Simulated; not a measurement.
# Knight shifts in NbB2

Wanted: spin susceptibility and spin part of the Knight shift of NbB2, from the response to a Zeeman field.

Main program and level: unnamed code; DFT, PBE, plane-wave PAW, default files (PAW set soft_2), collinear spin, scalar-relativistic.

The database entry behind the starting cell differs from later determinations by our own check (an axis about 1.2 % long against later determinations), so it need not match the best structure at ambient conditions.

### Step 1. Set-up

The structure is hexagonal, space group P6/mmm (No. 191). Conventional cell: a = 3.086 Å, b = 3.086 Å, c = 3.306 Å, α = 90.00°, β = 90.00°, γ = 120.00°. Nb has 12 B at 2.43 Å nearest. Nearest to B lie 3 B at 1.78 Å and 6 Nb at 2.43 Å. Farther neighbours are not listed.

The cell is an entry of the Crystallography Open Database; it need not be the form that is stable at ambient conditions.

### Step 2. Applying a field to the spins

A field acting on the spins alone polarises the electrons at the Fermi level, and through exchange the cores. The spin density that this leaves at a nucleus gives the contact field (2μ₀/3) μB ρ_s, and its ratio to B is the isotropic contact shift K; the spin-dipolar anisotropy is not included. The field, 200 T, is far above laboratory fields so that the moment stands clear of numerical noise; it splits the spins by 23 meV, against a smearing of 70 meV. The net moment comes from states near the Fermi level, so the mesh must be dense.

input.yaml reads:

```yaml
crystal:
  lattice:
    - [3.086, 0.0, 0.0]
    - [-1.543, 2.6725543961, 0.0]
    - [0.0, 0.0, 3.306]
  atoms:
    - { symbol: Nb, position: [0.0, 0.0, 0.0] }
    - { symbol: B, position: [0.6666666667, 0.3333333333, 0.5] }
    - { symbol: B, position: [0.3333333333, 0.6666666667, 0.5] }
kpoints:
  mp_grid: { grid: [16, 16, 13] }
scf:
  lower_state_search: "off"
  occupations: { method: fermi_dirac, width: 0.07 }
  convergence: { dr2_threshold: 1.0e-10 }
hamiltonian:
  xc: pbe
output:
  efg:
    contact_densities: true
    quadrupole_moments_barn: { Nb: -0.32, B: 0.04059 }
  forces: false
  dos: { de: 0.02 }
  write_density: true
  write_potential: true
  elf: true
  volumetric_format: npy
magnetization:
  spin_polarized: true
  magnetic_field: 200
```

The run is started by

```bash
> dft run input.yaml --threads 4 --pin off --max-ram 8192MiB --backend cpu --events-out ev --progress --plain --runs-dir out
```

Numbers of over 12 decimals in the logs are rounded to 6 here.

Log:

```text
[a pick of lines, long numbers rounded; other set-up, energy and force rows are left out]
Functional definition: PBE
Basis set: ecut = 420 eV, 551 PW (Γ)
Symmetry: 24 space group operations
k-points: 210 of 3328
SCF iter   1: F=—  HF=-4868.968971 eV  |F-HF|=—  |Δ(HF+E_count)|=         —  Δρ=6.64e-2 (↑6.64e-2 ↓6.64e-2)  dr2=9.26e0  dr2_m=1.73e-5  M=0.013 μB ∫|m|=0.013 μB  β_m=1.00  ethr=3.10e-3  ⟨swp⟩=5.4  Hψ=31219  notcnv=0
preconditioner: auto → none  [metal: Δε(μ)=0.008 eV  Ē_g=11.254 eV  σ=0.070 eV  W_gap=0.03  n_scr=8 (ndim 8)  ℏωp=23.6 eV  f_vac=0.000  D(μ)=1.12/eV (n_scr^D=8)  sad-step TF]
SCF iter   2: F=—  HF=-4867.313766 eV  |F-HF|=—  |Δ(HF+E_count)|=    1.66e0  Δρ=4.22e-2 (↑4.21e-2 ↓4.22e-2)  dr2=3.65e0  dr2_m=2.41e-6  M=0.016 μB ∫|m|=0.016 μB  β_m=1.00  ethr=3.10e-3  ⟨swp⟩=2.8  Hψ=14413  notcnv=0  defer=221
SCF iter   3: F=—  HF=-4865.593938 eV  |F-HF|=—  |Δ(HF+E_count)|=    1.72e0  Δρ=2.85e-2 (↑2.85e-2 ↓2.60e-2)  dr2=4.05e-2  dr2_m=1.67e-1  M=1.114 μB ∫|m|=1.114 μB  ethr=3.10e-3  ⟨swp⟩=3.2  Hψ=13963  notcnv=0  defer=216
SCF iter   4: F=—  HF=-4866.193549 eV  |F-HF|=—  |Δ(HF+E_count)|=         —  Δρ=2.19e-2 (↑2.01e-2 ↓2.19e-2)  dr2=4.02e-2  dr2_m=9.08e-2  M=0.273 μB ∫|m|=0.273 μB  β_m=0.30  ethr=2.13e-4  ⟨swp⟩=3.3  Hψ=15443  notcnv=0  defer=278
SCF iter   5: F=—  HF=-4866.234724 eV  |F-HF|=—  |Δ(HF+E_count)|=   4.12e-2  Δρ=1.56e-2 (↑1.56e-2 ↓1.56e-2)  dr2=1.42e-2  dr2_m=5.28e-2  M=0.227 μB ∫|m|=0.227 μB  β_m=0.30  ethr=2.11e-4  ⟨swp⟩=2.0  Hψ=7540  notcnv=0  defer=278
SCF iter   6: F=—  HF=-4866.261997 eV  |F-HF|=—  |Δ(HF+E_count)|=   2.73e-2  Δρ=1.14e-2 (↑1.14e-2 ↓1.13e-2)  dr2=2.15e-3  dr2_m=3.10e-2  M=0.188 μB ∫|m|=0.188 μB  β_m=0.30  ethr=7.48e-5  ⟨swp⟩=1.4  Hψ=6809  notcnv=0  defer=278
SCF iter   7: F=—  HF=-4866.276737 eV  |F-HF|=—  |Δ(HF+E_count)|=   1.47e-2  Δρ=8.69e-3 (↑8.69e-3 ↓8.54e-3)  dr2=6.77e-5  dr2_m=1.85e-2  M=0.155 μB ∫|m|=0.155 μB  β_m=0.30  ethr=1.13e-5  ⟨swp⟩=2.2  Hψ=9223  notcnv=0  defer=278
SCF iter   8: F=—  HF=-4866.284748 eV  |F-HF|=—  |Δ(HF+E_count)|=   8.01e-3  Δρ=6.72e-3 (↑6.70e-3 ↓6.72e-3)  dr2=3.53e-6  dr2_m=1.12e-2  M=0.129 μB ∫|m|=0.129 μB  β_m=0.30  ethr=3.56e-7  ⟨swp⟩=2.0  Hψ=9833  notcnv=0  defer=278
SCF iter   9: F=—  HF=-4866.289644 eV  |F-HF|=—  |Δ(HF+E_count)|=   4.90e-3  Δρ=5.27e-3 (↑5.27e-3 ↓5.25e-3)  dr2=1.54e-6  dr2_m=6.92e-3  M=0.108 μB ∫|m|=0.108 μB  β_m=0.60  ethr=1.86e-8  ⟨swp⟩=2.9  Hψ=10963  notcnv=0  defer=278
SCF iter  10: F=—  HF=-4866.297786 eV  |F-HF|=—  |Δ(HF+E_count)|=   8.14e-3  Δρ=7.66e-4 (↑5.61e-4 ↓7.66e-4)  dr2=4.28e-5  dr2_m=1.08e-4  M=0.031 μB ∫|m|=0.031 μB  β_m=0.69  ethr=8.11e-9  ⟨swp⟩=3.4  Hψ=14691  notcnv=0  defer=278
SCF iter  11: F=—  HF=-4866.297931 eV  |F-HF|=—  |Δ(HF+E_count)|=         —  Δρ=4.49e-4 (↑3.00e-4 ↓4.49e-4)  dr2=7.09e-5  dr2_m=2.82e-5  M=0.014 μB ∫|m|=0.014 μB  β_m=0.69  ethr=8.11e-9  ⟨swp⟩=6.3  Hψ=32776  notcnv=0  defer=38
SCF iter  12: F=—  HF=-4866.297972 eV  |F-HF|=—  |Δ(HF+E_count)|=   4.10e-5  Δρ=3.75e-4 (↑3.75e-4 ↓2.19e-4)  dr2=1.37e-4  dr2_m=7.74e-6  M=0.017 μB ∫|m|=0.017 μB  β_m=0.54  ethr=8.11e-9  ⟨swp⟩=2.8  Hψ=14821  notcnv=0  defer=38
SCF iter  13: F=—  HF=-4866.297939 eV  |F-HF|=—  |Δ(HF+E_count)|=   3.31e-5  Δρ=1.79e-4 (↑1.46e-4 ↓1.79e-4)  dr2=2.29e-6  dr2_m=6.38e-6  M=0.017 μB ∫|m|=0.017 μB  β_m=0.73  ethr=8.11e-9  ⟨swp⟩=3.1  Hψ=11702  notcnv=0  defer=38
SCF iter  14: F=—  HF=-4866.297946 eV  |F-HF|=—  |Δ(HF+E_count)|=   7.24e-6  Δρ=2.32e-5 (↑1.94e-5 ↓2.32e-5)  dr2=1.42e-8  dr2_m=1.13e-7  M=0.020 μB ∫|m|=0.020 μB  β_m=0.87  ethr=8.11e-9  ⟨swp⟩=2.0  Hψ=9440  notcnv=0  defer=38
SCF iter  15: F=—  HF=-4866.297946 eV  |F-HF|=—  |Δ(HF+E_count)|=   1.76e-7  Δρ=1.90e-6 (↑1.63e-6 ↓1.90e-6)  dr2=1.64e-10  dr2_m=7.43e-10  M=0.020 μB ∫|m|=0.020 μB  β_m=0.93  ethr=7.45e-11  ⟨swp⟩=2.1  Hψ=10425  notcnv=0  defer=38
SCF iter  16: F=-4866.297946 eV  HF=-4866.297946 eV  |F-HF|=2.09e-11  |Δ(HF+E_count)|=   1.28e-9  Δρ=2.62e-7 (↑2.50e-7 ↓2.62e-7)  dr2=4.33e-11  dr2_m=7.38e-12  M=0.020 μB ∫|m|=0.020 μB  β_m=0.85  ethr=1.00e-12  ⟨swp⟩=3.8  Hψ=17101  notcnv=0
SCF iter  17: F=-4866.297946 eV  HF=-4866.297946 eV  |F-HF|=4.55e-12  |Δ(HF+E_count)|=  7.28e-12  Δρ=9.06e-8 (↑9.06e-8 ↓9.00e-8)  dr2=1.33e-12  dr2_m=1.78e-12  M=0.020 μB ∫|m|=0.020 μB  β_m=0.90  ethr=1.00e-12  ⟨swp⟩=1.0  Hψ=17735  notcnv=0
SCF iter  18: F=-4866.297946 eV  HF=-4866.297946 eV  |F-HF|=9.09e-13  |Δ(HF+E_count)|=  5.46e-12  Δρ=2.20e-8 (↑1.88e-8 ↓2.20e-8)  dr2=2.06e-13  dr2_m=5.27e-14  M=0.020 μB ∫|m|=0.020 μB  ethr=1.00e-12  ⟨swp⟩=1.0  Hψ=14148  notcnv=0
SCF converged after 18 iterations
Magnetization: 0.0202 μB (9.5101 up, 9.4899 down)
Absolute magnetization: 0.0202 μB (∫|ρ↑−ρ↓|, with the PAW one-centre terms)
Per-site moments (μB) at R_I (Å): [(0.010356, 1.002543), (0.00102593, 0.734952), (0.00102593, 0.734952)]
Free energy (F): -4866.297946 eV
Fermi energy:    18.773745 eV
--- PAW observables at the nuclei: V_zz in 10²¹ V/m², potentials from the cell's mean, atoms counted from 1 ---
  atom   1  Nb V_zz =    +4.781997   η = 0.0000   by run symmetry: allowed   C_q = -37.0010 MHz
            electrostatic potential = -6144.066634 V   contact ρ = 540900.674888 e/Å³   contact ρ_s (e/Å³): all electrons -0.037633, valence -0.030394
  atom   2  B  V_zz =    +0.068221   η = 0.0000   by run symmetry: allowed   C_q = +0.0670 MHz
            electrostatic potential = -335.051576 V   contact ρ = 485.966434 e/Å³   contact ρ_s (e/Å³): all electrons -0.000429, valence +0.000499
  atom   3  B  V_zz =    +0.068221   η = 0.0000   by run symmetry: allowed   C_q = +0.0670 MHz
            electrostatic potential = -335.051576 V   contact ρ = 485.966434 e/Å³   contact ρ_s (e/Å³): all electrons -0.000429, valence +0.000499
--- Band table (eV; the first three rows and the last of 420) ---
  k-point 0 ↑: bands = ["-36.9865", "-13.1827", "-12.7190", "-12.7190", "4.3638", "14.3880", "14.3880", "14.4133", "15.5516", "20.0287", "20.0287", "21.8962", "21.8962", "23.0747", "23.0747"]
  k-point 1 ↑: bands = ["-36.9851", "-13.2050", "-12.7173", "-12.7173", "4.4609", "13.9871", "14.4549", "14.4549", "15.9315", "19.6432", "19.6432", "21.6829", "21.6829", "23.1487", "23.6071"]
  k-point 2 ↑: bands = ["-36.9813", "-13.2663", "-12.7125", "-12.7125", "4.7422", "13.2023", "14.6547", "14.6547", "16.6041", "18.9048", "18.9048", "21.1074", "21.1074", "23.1290", "24.7782"]
  k-point 209 ↓: bands = ["-36.8267", "-13.3109", "-13.2205", "-13.1278", "8.2542", "8.8501", "12.5127", "14.3498", "14.4762", "21.0076", "23.1956", "23.2156", "23.8534", "24.3256", "24.8120"]
```

Elapsed: 6.7 s, on 4 threads of Arm Neoverse V1, shared host; peak memory 0.44 GiB.

The moment is 0.0202 μB a cell, a spin susceptibility of 18.8 × 10⁻⁶ emu per mole of atoms. With 7.769 T for 1 e/Å³:

```csv
site,nucleus,contact shift (ppm),from valence states,rest (mostly cores)
Nb,93Nb,-1460,-1180,-281
B,11B,-17,19,-36
```

The split depends on the files: semicore shells that they treat as valence count in the first part.

### Step 3. Is the response linear?

The shift is a ratio that holds only while the moment grows in step with the field, so the field is doubled.

Changes to input.yaml since step 2:

```diff
@@ -22,9 +22,4 @@
   forces: false
-  dos: { de: 0.02 }
-  write_density: true
-  write_potential: true
-  elf: true
-  volumetric_format: npy
 magnetization:
   spin_polarized: true
-  magnetic_field: 200
+  magnetic_field: 400
```

Log:

```text
[a pick of lines, long numbers rounded; other set-up, energy and force rows are left out]
[...]
Basis set: ecut = 420 eV, 551 PW (Γ)
[... 1 set-up line as in the run before ...]
k-points: 210 of 3328
[...]
SCF converged after 18 iterations
Magnetization: 0.0402 μB (9.5201 up, 9.4799 down)
Absolute magnetization: 0.0402 μB (∫|ρ↑−ρ↓|, with the PAW one-centre terms)
Per-site moments (μB) at R_I (Å): [(0.020621, 1.002543), (0.0020436, 0.734952), (0.0020436, 0.734952)]
Free energy (F): -4866.298296 eV
Fermi energy:    18.774113 eV
[...]
atom   1  Nb V_zz =    +4.785386   η = 0.0000   by run symmetry: allowed   C_q = -37.0272 MHz
[...]
atom   2  B  V_zz =    +0.068432   η = 0.0000   by run symmetry: allowed   C_q = +0.0672 MHz
[...]
atom   3  B  V_zz =    +0.068432   η = 0.0000   by run symmetry: allowed   C_q = +0.0672 MHz
[...]
```

It took 6.1 s on 4 threads; peak memory 0.44 GiB.

The moment goes from 0.0202 to 0.0402 μB, a factor of 1.99, and the shift of Nb from -1460 to -1460 ppm. The response is linear on all sites, to 3 % of the larger of shift and valence part or 3 ppm; the largest move is +7 ppm, on Nb.

### Step 4. How settled the numbers are

Each row names what differs in the settings from the first run, the PAW files staying the same unless named (PBE, default files (PAW set soft_2), mesh 16×16×13, fermi dirac smearing of 0.07 eV, cutoff 420 eV, 200 T). Shifts in ppm; times on 4 threads of Arm Neoverse V1, shared host.

```csv
run,time,χ_s (10⁻⁶ emu/mol),Nb,B
first run,6.7 s,18.8,-1460,-17
"r2SCAN, cutoff 500 eV",13 s,20.3,-2220,-33
PBEsol,6 s,18.5,-1320,-17
fermi dirac 0.15 eV,6.3 s,14.9,-1110,1.5
```

### Step 5. Summary of results

```
93Nb contact shift  : -1460 ppm
11B contact shift   : -17 ppm
spin susceptibility : 18.8 × 10⁻⁶ emu per mole of atoms
```

In words: The spin part of the Knight shift is -1460 ppm on Nb and -17 ppm on B in the first run. For its size, with shifts under 60 ppm counted as 60, Nb moves most with the settings. Widening the smearing to 0.15 eV changes the shift of Nb by +356 ppm. No row of the table has a finer mesh on this cell, so the value may still hold a sampling error. Another functional changes the shift of Nb by -757 ppm (r2SCAN, with its higher cutoff) and +137 ppm (PBEsol). Over the rows of this table on the first cell the shift spans -2220 to -1110 ppm on Nb and -33 to 1.5 ppm on B. On B the runs differ even in sign. 1 further run of this session (failed, refused or on trial settings) is not shown. The orbital shift is left out; on d- and f-block metals such as Nb it can be large.

[Logs are printed without paths, hosts, clocks, repeated set-up lines and the standing remarks that a program may print on its own settings, such as how far it seeks lower states.]

[Hosts, paths, dates, database ids (printed as entryN), source tags and the programs' standing remarks are cut or masked in the printed files.]
